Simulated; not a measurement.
# SiO2 (P3_121): the host for defect calculations, part 2 of 3

Aim: the runs on the perfect crystal SiO2 (P3_121) that a defect calculation needs first.

Plane-wave PAW DFT, r2SCAN; relaxation of the host's cell and atoms (the session's first sound run).

So far: Starting point; Host cell relaxation; Primitive cell on a dense mesh; Self-consistent run.

### Step 5. Defect free supercell relaxed from its symmetric sites

This cell, the one that will hold the defects, is built from the relaxed host. Its coarser k-points can move the atoms a little, so it is relaxed from the symmetric sites, as the reference for the test of stability.

This step: plane-wave PAW DFT, r2SCAN; relaxation of the defect-free supercell from its symmetric sites.

The input, pristine.symmetric/input.yaml:

```yaml
crystal:
  lattice:
    - [9.8419366513, 0.0, 0.0]
    - [-4.9209683257, 8.5233671625, 0.0]
    - [0.0, 0.0, 10.8327795334]
  atoms:
    - { symbol: Si, position: [0.2655037069, 0.2655037069, 0.0] }
    - { symbol: Si, position: [0.0, 0.2344962931, 0.3333333334] }
    - { symbol: Si, position: [0.2344962931, 0.0, 0.1666666666] }
    - { symbol: O, position: [0.134503112, 0.2066161586, 0.3923057074] }
    - { symbol: O, position: [0.2933838414, 0.4278869534, 0.058972374] }
    - { symbol: O, position: [0.0721130466, 0.365496888, 0.2256390407] }
    - { symbol: O, position: [0.2066161586, 0.134503112, 0.1076942926] }
    - { symbol: O, position: [0.365496888, 0.0721130466, 0.2743609593] }
    - { symbol: O, position: [0.4278869534, 0.2933838414, 0.441027626] }
    - { symbol: Si, position: [0.2655037069, 0.2655037069, 0.5] }
    - { symbol: Si, position: [0.0, 0.2344962931, 0.8333333333] }
    - { symbol: Si, position: [0.2344962931, 0.0, 0.6666666666] }
    - { symbol: O, position: [0.134503112, 0.2066161586, 0.8923057074] }
    - { symbol: O, position: [0.2933838414, 0.4278869534, 0.558972374] }
    - { symbol: O, position: [0.0721130466, 0.365496888, 0.7256390407] }
    - { symbol: O, position: [0.2066161586, 0.134503112, 0.6076942926] }
    - { symbol: O, position: [0.365496888, 0.0721130466, 0.7743609593] }
    - { symbol: O, position: [0.4278869534, 0.2933838414, 0.941027626] }
    - { symbol: Si, position: [0.2655037069, 0.7655037069, 0.0] }
    - { symbol: Si, position: [0.0, 0.7344962931, 0.3333333334] }
    - { symbol: Si, position: [0.2344962931, 0.5, 0.1666666666] }
    - { symbol: O, position: [0.134503112, 0.7066161586, 0.3923057074] }
    - { symbol: O, position: [0.2933838414, 0.9278869534, 0.058972374] }
    - { symbol: O, position: [0.0721130466, 0.865496888, 0.2256390407] }
    - { symbol: O, position: [0.2066161586, 0.634503112, 0.1076942926] }
    - { symbol: O, position: [0.365496888, 0.5721130465, 0.2743609593] }
    - { symbol: O, position: [0.4278869534, 0.7933838414, 0.441027626] }
    - { symbol: Si, position: [0.2655037069, 0.7655037069, 0.5] }
    - { symbol: Si, position: [0.0, 0.7344962931, 0.8333333333] }
    - { symbol: Si, position: [0.2344962931, 0.5, 0.6666666666] }
    - { symbol: O, position: [0.134503112, 0.7066161586, 0.8923057074] }
    - { symbol: O, position: [0.2933838414, 0.9278869534, 0.558972374] }
    - { symbol: O, position: [0.0721130466, 0.865496888, 0.7256390407] }
    - { symbol: O, position: [0.2066161586, 0.634503112, 0.6076942926] }
    - { symbol: O, position: [0.365496888, 0.5721130465, 0.7743609593] }
    - { symbol: O, position: [0.4278869534, 0.7933838414, 0.941027626] }
    - { symbol: Si, position: [0.7655037069, 0.2655037069, 0.0] }
    - { symbol: Si, position: [0.5, 0.2344962931, 0.3333333334] }
    - { symbol: Si, position: [0.7344962931, 0.0, 0.1666666666] }
    - { symbol: O, position: [0.634503112, 0.2066161586, 0.3923057074] }
    - { symbol: O, position: [0.7933838414, 0.4278869534, 0.058972374] }
    - { symbol: O, position: [0.5721130465, 0.365496888, 0.2256390407] }
    - { symbol: O, position: [0.7066161586, 0.134503112, 0.1076942926] }
    - { symbol: O, position: [0.865496888, 0.0721130466, 0.2743609593] }
    - { symbol: O, position: [0.9278869534, 0.2933838414, 0.441027626] }
    - { symbol: Si, position: [0.7655037069, 0.2655037069, 0.5] }
    - { symbol: Si, position: [0.5, 0.2344962931, 0.8333333333] }
    - { symbol: Si, position: [0.7344962931, 0.0, 0.6666666666] }
    - { symbol: O, position: [0.634503112, 0.2066161586, 0.8923057074] }
    - { symbol: O, position: [0.7933838414, 0.4278869534, 0.558972374] }
    - { symbol: O, position: [0.5721130465, 0.365496888, 0.7256390407] }
    - { symbol: O, position: [0.7066161586, 0.134503112, 0.6076942926] }
    - { symbol: O, position: [0.865496888, 0.0721130466, 0.7743609593] }
    - { symbol: O, position: [0.9278869534, 0.2933838414, 0.941027626] }
    - { symbol: Si, position: [0.7655037069, 0.7655037069, 0.0] }
    - { symbol: Si, position: [0.5, 0.7344962931, 0.3333333334] }
    - { symbol: Si, position: [0.7344962931, 0.5, 0.1666666666] }
    - { symbol: O, position: [0.634503112, 0.7066161586, 0.3923057074] }
    - { symbol: O, position: [0.7933838414, 0.9278869534, 0.058972374] }
    - { symbol: O, position: [0.5721130465, 0.865496888, 0.2256390407] }
    - { symbol: O, position: [0.7066161586, 0.634503112, 0.1076942926] }
    - { symbol: O, position: [0.865496888, 0.5721130465, 0.2743609593] }
    - { symbol: O, position: [0.9278869534, 0.7933838414, 0.441027626] }
    - { symbol: Si, position: [0.7655037069, 0.7655037069, 0.5] }
    - { symbol: Si, position: [0.5, 0.7344962931, 0.8333333333] }
    - { symbol: Si, position: [0.7344962931, 0.5, 0.6666666666] }
    - { symbol: O, position: [0.634503112, 0.7066161586, 0.8923057074] }
    - { symbol: O, position: [0.7933838414, 0.9278869534, 0.558972374] }
    - { symbol: O, position: [0.5721130465, 0.865496888, 0.7256390407] }
    - { symbol: O, position: [0.7066161586, 0.634503112, 0.6076942926] }
    - { symbol: O, position: [0.865496888, 0.5721130465, 0.7743609593] }
    - { symbol: O, position: [0.9278869534, 0.7933838414, 0.941027626] }
basis:
  ecutwfc: 500
  xc_grid: 2
hamiltonian:
  xc: r2scan
kpoints:
  mp_grid: { grid: [1, 1, 1], shift: [0.25, 0.25, 0.25] }
scf:
  occupations: { method: fermi_dirac, width: 0.01 }
  max_iter: 80
output:
  forces: true
relax:
  f_tol: 0.01
  max_steps: 60
  escape_saddle: false
checkpoint:
  write: "../pristine.symmetric.run"
  compress: false
  write_wavefunctions: false
  write_every: 100000
```

Run with:

```bash
$ dft run input.yaml --threads 4 --pin off --max-ram 7536MiB --backend cpu --events-out ev --progress --plain --runs-dir out
```

Numbers of over 12 decimals in the logs are rounded to 6 here.

The log of the run:

```text
[...]
Crystal: 72 atoms, lattice volume = 908.723 Å³
Basis set: ecut = 500 eV, 23025 PW (Γ), exchange–correlation on 144×144×160 points (8 copies of the dense FFT grid, shifted against one another)
Bands: 264, of which v1, the nominal top of the filled ones, is band 192 counted from 1 (191 counted from 0)
Symmetry: 8 space group operations
k-points: 1
[...]
SCF iter   1: F=—  HF=-42720.325395 eV  |F-HF|=—  |Δ(HF+E_count)|=         —  Δρ=7.12e-3  dr2=4.71e-1  dr2_τ=6.31e0  ethr=1.77e-3  ⟨swp⟩=6.0  Hψ=1179  notcnv=0  defer=35
[...]
SCF iter   7: F=-42722.334962 eV  HF=-42722.334963 eV  |F-HF|=7.42e-7  |Δ(HF+E_count)|=   6.77e-7  Δρ=1.58e-5  dr2=1.68e-6  dr2_τ=1.34e-7  ethr=6.51e-10  ⟨swp⟩=3.0  Hψ=968  notcnv=0
SCF 1 converged in 7 iterations: F = -42722.334962 eV  dr2 = 1.68e-6
[...]
relax step   1: F+E_penalty+E_count = -42722.33496177 eV  Δ(F+E_penalty+E_count) = +0.000e0 eV  max|allowed force component| = 4.913e-3 eV/Å  Δτ_max = 0.0000 Å  (7 SCF iters, dr2 threshold 2.50e-6 eV, accepted)
[...]
SCF iter   3: F=-42722.334962 eV  HF=-42722.334962 eV  |F-HF|=2.63e-8  |Δ(HF+E_count)|=   7.35e-8  Δρ=2.78e-6  dr2=6.11e-8  dr2_τ=3.61e-9  ethr=2.60e-11  ⟨swp⟩=3.0  Hψ=610  notcnv=0
SCF 2 converged in 3 iterations: F = -42722.334962 eV  dr2 = 6.11e-8
relax step   2: F+E_penalty+E_count = -42722.33496242 eV  Δ(F+E_penalty+E_count) = -6.538e-7 eV  max|allowed force component| = 4.950e-3 eV/Å  Δτ_max = 0.0000 Å  (3 SCF iters, accepted)
[...]
SCF iter   2: F=-42722.334962 eV  HF=-42722.334962 eV  |F-HF|=1.24e-8  |Δ(HF+E_count)|=   1.86e-8  Δρ=1.66e-6  dr2=2.40e-8  dr2_τ=9.90e-10  ethr=1.59e-11  ⟨swp⟩=3.0  Hψ=603  notcnv=0
SCF 3 converged in 2 iterations: F = -42722.334962 eV  dr2 = 2.40e-8
SCF converged after 2 iterations
Free energy (F): -42722.334962 eV
[...]
Internal energy: -42722.334962 eV  (E = F + TS)
E sigma→0 (E₀):  -42722.334962 eV
Fermi energy:    5.732841 eV
[...]
--- Forces (eV/Å), atoms counted from 1 ---
  atom   1  Si     0.00127256     0.00177392     0.00000101
  atom   2  Si     0.00178599     0.00184381     0.00213060
  atom   3  Si     0.00027909     0.00240867    -0.00225487
  atom   4  O     -0.00286244    -0.00094248    -0.00488540
  atom   5  O      0.00266846     0.00110338    -0.00074952
  atom   6  O      0.00025509    -0.00408459    -0.00093725
  atom   7  O      0.00100662    -0.00309308     0.00494645
  atom   8  O     -0.00387679    -0.00138693     0.00073809
  atom   9  O     -0.00053518     0.00236689     0.00101017
  atom  10  Si     0.00127256     0.00177392     0.00000101
  atom  11  Si     0.00178599     0.00184381     0.00213060
  atom  12  Si     0.00027909     0.00240867    -0.00225487
  atom  13  O     -0.00286244    -0.00094248    -0.00488540
  atom  14  O      0.00266846     0.00110338    -0.00074952
  atom  15  O      0.00025509    -0.00408459    -0.00093725
  atom  16  O      0.00100662    -0.00309308     0.00494645
  atom  17  O     -0.00387679    -0.00138693     0.00073809
  atom  18  O     -0.00053518     0.00236689     0.00101017
  atom  19  Si     0.00127256     0.00177392     0.00000101
  atom  20  Si     0.00178599     0.00184381     0.00213060
  atom  21  Si     0.00027909     0.00240867    -0.00225487
  atom  22  O     -0.00286244    -0.00094248    -0.00488540
  atom  23  O      0.00266846     0.00110338    -0.00074952
  atom  24  O      0.00025509    -0.00408459    -0.00093725
  atom  25  O      0.00100662    -0.00309308     0.00494645
  atom  26  O     -0.00387679    -0.00138693     0.00073809
  atom  27  O     -0.00053518     0.00236689     0.00101017
  atom  28  Si     0.00127256     0.00177392     0.00000101
  atom  29  Si     0.00178599     0.00184381     0.00213060
  atom  30  Si     0.00027909     0.00240867    -0.00225487
  atom  31  O     -0.00286244    -0.00094248    -0.00488540
  atom  32  O      0.00266846     0.00110338    -0.00074952
  atom  33  O      0.00025509    -0.00408459    -0.00093725
  atom  34  O      0.00100662    -0.00309308     0.00494645
  atom  35  O     -0.00387679    -0.00138693     0.00073809
  atom  36  O     -0.00053518     0.00236689     0.00101017
  atom  37  Si     0.00127256     0.00177392     0.00000101
  atom  38  Si     0.00178599     0.00184381     0.00213060
  atom  39  Si     0.00027909     0.00240867    -0.00225487
  atom  40  O     -0.00286244    -0.00094248    -0.00488540
[...]
atom  61  O      0.00100662    -0.00309308     0.00494645
  atom  62  O     -0.00387679    -0.00138693     0.00073809
  atom  63  O     -0.00053518     0.00236689     0.00101017
  atom  64  Si     0.00127256     0.00177392     0.00000101
  atom  65  Si     0.00178599     0.00184381     0.00213060
  atom  66  Si     0.00027909     0.00240867    -0.00225487
  atom  67  O     -0.00286244    -0.00094248    -0.00488540
  atom  68  O      0.00266846     0.00110338    -0.00074952
  atom  69  O      0.00025509    -0.00408459    -0.00093725
  atom  70  O      0.00100662    -0.00309308     0.00494645
  atom  71  O     -0.00387679    -0.00138693     0.00073809
  atom  72  O     -0.00053518     0.00236689     0.00101017
  max |Σ_I F_I| component: 8.32e-5 eV/Å
--- Relaxed structure (2 steps of the walk, 2 accepted, 0 SCFs on fresh bases) ---
  F+E_penalty+E_count = -42722.33496242 eV   max|allowed force component| = 4.950e-3 eV/Å
  atoms:
    - { symbol: Si, position: [0.265504, 0.265504, 2.6663342328804673e-18] }
    - { symbol: Si, position: [0.0, 0.234496, 0.333333] }
    - { symbol: Si, position: [0.234496, 1.1564823179573746e-18, 0.166667] }
    - { symbol: O, position: [0.134503112, 0.206616, 0.392306] }
    - { symbol: O, position: [0.293384, 0.427887, 0.058972] }
    - { symbol: O, position: [0.072113, 0.365496888, 0.2256390407] }
    - { symbol: O, position: [0.206616, 0.134503112, 0.107694] }
    - { symbol: O, position: [0.365496888, 0.072113, 0.274361] }
    - { symbol: O, position: [0.427887, 0.293384, 0.441028] }
    - { symbol: Si, position: [0.265504, 0.265504, 0.5] }
    - { symbol: Si, position: [0.0, 0.234496, 0.833333] }
    - { symbol: Si, position: [0.234496, 1.1564823179573746e-18, 0.666667] }
    - { symbol: O, position: [0.134503112, 0.206616, 0.892306] }
    - { symbol: O, position: [0.293384, 0.427887, 0.558972] }
    - { symbol: O, position: [0.072113, 0.365496888, 0.7256390407] }
    - { symbol: O, position: [0.206616, 0.134503112, 0.607694] }
    - { symbol: O, position: [0.365496888, 0.072113, 0.7743609593] }
    - { symbol: O, position: [0.427887, 0.293384, 0.941028] }
    - { symbol: Si, position: [0.2655037069, 0.7655037069, 2.6663342328804673e-18] }
    - { symbol: Si, position: [5.551115123125783e-17, 0.7344962931, 0.333333] }
    - { symbol: Si, position: [0.234496, 0.5, 0.166667] }
    - { symbol: O, position: [0.134503, 0.706616, 0.392306] }
    - { symbol: O, position: [0.293384, 0.927887, 0.058972] }
    - { symbol: O, position: [0.072113, 0.865497, 0.2256390407] }
    - { symbol: O, position: [0.206616, 0.634503112, 0.107694] }
    - { symbol: O, position: [0.365497, 0.572113, 0.274361] }
    - { symbol: O, position: [0.427887, 0.793384, 0.441028] }
    - { symbol: Si, position: [0.2655037069, 0.7655037069, 0.5] }
    - { symbol: Si, position: [5.551115123125783e-17, 0.7344962931, 0.833333] }
    - { symbol: Si, position: [0.234496, 0.5, 0.666667] }
    - { symbol: O, position: [0.134503, 0.706616, 0.892306] }
    - { symbol: O, position: [0.293384, 0.927887, 0.558972] }
    - { symbol: O, position: [0.072113, 0.865497, 0.7256390407] }
    - { symbol: O, position: [0.206616, 0.634503112, 0.607694] }
    - { symbol: O, position: [0.365497, 0.572113, 0.7743609593] }
    - { symbol: O, position: [0.427887, 0.793384, 0.941028] }
    - { symbol: Si, position: [0.765504, 0.265504, 2.6663342328804673e-18] }
    - { symbol: Si, position: [0.500000, 0.234496, 0.333333] }
    - { symbol: Si, position: [0.7344962931, 1.1564823178564004e-18, 0.166667] }
    - { symbol: O, position: [0.634503112, 0.206616, 0.392306] }
    - { symbol: O, position: [0.793384, 0.427887, 0.058972] }
    - { symbol: O, position: [0.572113, 0.365496888, 0.2256390407] }
    - { symbol: O, position: [0.706616, 0.134503112, 0.107694] }
    - { symbol: O, position: [0.865496888, 0.072113, 0.274361] }
    - { symbol: O, position: [0.927887, 0.293384, 0.441028] }
    - { symbol: Si, position: [0.765504, 0.265504, 0.5] }
    - { symbol: Si, position: [0.500000, 0.234496, 0.833333] }
    - { symbol: Si, position: [0.7344962931, 1.1564823178564004e-18, 0.666667] }
    - { symbol: O, position: [0.634503112, 0.206616, 0.892306] }
    - { symbol: O, position: [0.793384, 0.427887, 0.558972] }
    - { symbol: O, position: [0.572113, 0.365496888, 0.7256390407] }
    - { symbol: O, position: [0.706616, 0.134503112, 0.607694] }
    - { symbol: O, position: [0.865496888, 0.072113, 0.7743609593] }
    - { symbol: O, position: [0.927887, 0.293384, 0.941028] }
    - { symbol: Si, position: [0.765504, 0.7655037069, 2.6663342328804673e-18] }
    - { symbol: Si, position: [0.5, 0.7344962931, 0.333333] }
    - { symbol: Si, position: [0.7344962931, 0.5, 0.166667] }
    - { symbol: O, position: [0.634503112, 0.706616, 0.392306] }
    - { symbol: O, position: [0.793384, 0.927887, 0.058972] }
    - { symbol: O, position: [0.572113, 0.865497, 0.2256390407] }
    - { symbol: O, position: [0.706616, 0.634503112, 0.107694] }
    - { symbol: O, position: [0.865496888, 0.572113, 0.274361] }
    - { symbol: O, position: [0.927887, 0.793384, 0.441028] }
    - { symbol: Si, position: [0.765504, 0.7655037069, 0.5] }
    - { symbol: Si, position: [0.5, 0.7344962931, 0.833333] }
    - { symbol: Si, position: [0.7344962931, 0.5, 0.666667] }
    - { symbol: O, position: [0.634503112, 0.706616, 0.892306] }
    - { symbol: O, position: [0.793384, 0.927887, 0.558972] }
    - { symbol: O, position: [0.572113, 0.865497, 0.7256390407] }
    - { symbol: O, position: [0.706616, 0.634503112, 0.607694] }
    - { symbol: O, position: [0.865496888, 0.572113, 0.7743609593] }
    - { symbol: O, position: [0.927887, 0.793384, 0.941028] }
```

Wall time 27 s (4 threads of Arm Neoverse V2, shared host); peak memory 1.9 GiB.

Hardly anything moved in the relaxation; the energy changed by under 0.2 meV an atom.

(Part 2 of 3 ends here.)

[Logs are printed without paths, hosts, clocks, repeated set-up lines and the standing remarks that a program may print on its own settings, such as how far it seeks lower states.]

[Hosts, paths, dates, database ids (printed as entryN), source tags and the programs' standing remarks are cut or masked in the printed files.]

[Runs of the host that timed out are not shown.]

[For some hosts the program warned that the k-mesh of the response run may be too coarse for force constants and the static dielectric constant; such warnings are not always shown.]
